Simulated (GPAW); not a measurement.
## AlAs (F-43m): ε∞ against the local-field cutoff

The size of the dielectric matrix of AlAs (F-43m) is raised step by step, on the same bands.

Symmetry: F-43m, No. 216, cubic system. The conventional cell has a = 5.661 Å, b = 5.661 Å, c = 5.661 Å, α = 90.00°, β = 90.00°, γ = 90.00°. Around As on site c lie 4 Al at 2.45 Å. Around Al on site a lie 4 As at 2.45 Å.

Method: GPAW 26.7.0, PBE, RPA, k-mesh 11×11×11, Lorentzian half width 0.15 eV.

Launch of the response step: `OMP_NUM_THREADS=1 python df.py`. The series took 2.1 min in all, its band step included, on 1 thread of Arm Neoverse V1 (shared host).

```tsv
cutoff (eV)	time of the step (s)	ε∞
40	7	8.8176
60	7	8.6035
100	10	8.5917
150	14	?
```

The number of plane waves grows as cutoff^(3/2); a common extrapolation takes the result as linear in its inverse.

Working, on the rows shown:

| x = cutoff^(−3/2) (eV^−3/2) | y = ε∞ |
| --- | --- |
| 0.00395285 | 8.8176 |
| 0.00215166 | 8.6035 |
| 0.001 | 8.5917 |

Means: x̄ = 0.0023682, ȳ = 8.6709. Σ(x − x̄)(y − ȳ) = 0.0003554, Σ(x − x̄)² = 4.430e-06. Slope = 0.0003554 / 4.430e-06 = 80.23; intercept = ȳ − slope · x̄ = 8.4809. The line misses the rows shown by at most 0.05.

Question: Fill in the last column of the withheld row.

Answer: At x = 0.00054433 the line gives y = 8.5246. The run gave 8.5913, so the extrapolation is off by 0.067, 29 % of the range in the table. The law describes these rows poorly: it misses even the rows shown by over a tenth of the range.

Refitted with all rows, the slope is 67.06 and the intercept 8.5228. The line reaches 8.523 at infinite cutoff, 0.8 % from the last run, while the last two runs differ by 0.00 %. ε∞ moves in steps as shells of reciprocal vectors enter, so the limit is good only to about the larger of these. Excitons are left out; PBE gaps are as a rule too small. The values come from a sum over the points of one k-mesh and carry its error, which grows as the direct gap shrinks. Spin-orbit coupling is left out.

[Logs are printed without paths, hosts, clocks, repeated set-up lines and the standing remarks that a program may print on its own settings, such as how far it seeks lower states.]
